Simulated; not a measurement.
# Calculated records

**Glassy 61P2O5-28SrO-11Al2O3 (mol %) (97 atoms): from LDA to hybrid functionals**

The cell holds 97 atoms: 22 P, 5 Sr, 4 Al and 66 O. Cell: a = 11.092 Å, b = 11.092 Å, c = 11.092 Å, α = 90.0°, β = 90.0°, γ = 90.0°. 97 atoms (22 P, 5 Sr, 4 Al, 66 O) placed at random at 2.77 g/cm^3, melted at 4000 K for 10 ps at fixed volume with the Morse and Coulomb pair potential with partial charges (Pedone, Malavasi, Menziani, Cormack and Segre, J. Phys. Chem. B 110, 11780 (2006)). Quenched from 4000 K to 300 K at 500 K/ps and fixed volume, held 10 ps at zero pressure.

* method: Kohn-Sham DFT, PBE, PAW (set soft_2), plane waves (and 6 further levels or steps)
* program: unnamed code
* settings of one run: cutoff 420 eV, 1×1×1 k-mesh, fixed occupations, threads 4, repeats 1×1×1, PAW set soft 2
* cost: 7 runs, 19 min in all on 4 threads of Arm Neoverse V1, shared host (the runs of this entry)
* notes: One k-point samples the zone, so gaps and level spacings can miss the band edges. Between filled and empty levels lie 0.993 eV (at Γ alone); a semilocal functional tends to put such gaps too low. In a disordered cell it changes from sample to sample, and tail or defect levels can set it. The pressure of 2.5 GPa is that of one thermal frame, in which the classical model’s bond lengths enter as well as the volume, without the kinetic term. Only the Γ point is sampled, in a cell whose shortest periodic width is 11 Å.
* free energy per atom: -762.7657 eV/atom
* pressure: 2.499 GPa
* r.m.s. force component: 1.627 eV/Å
* spacing of highest filled and lowest empty level: 0.9929 eV
* wall time of the 7 DFT runs: 19 min

In order of size, the gap is 0.985 eV (PBEsol), 0.993 eV (PBE), 1.00 eV (LDA), 1.64 eV (r2SCAN), 2.73 eV (HSE06), 3.06 eV (B3LYP) and 3.51 eV (PBE0). Among the changes of functional, dispersion, potentials or spin set against this reference, functional PBE0 moves the forces most, by 337 meV/Å r.m.s. (21 %).

[Hosts, paths, dates, database ids (printed as entryN), source tags and the programs' standing remarks are cut or masked in the printed files.]
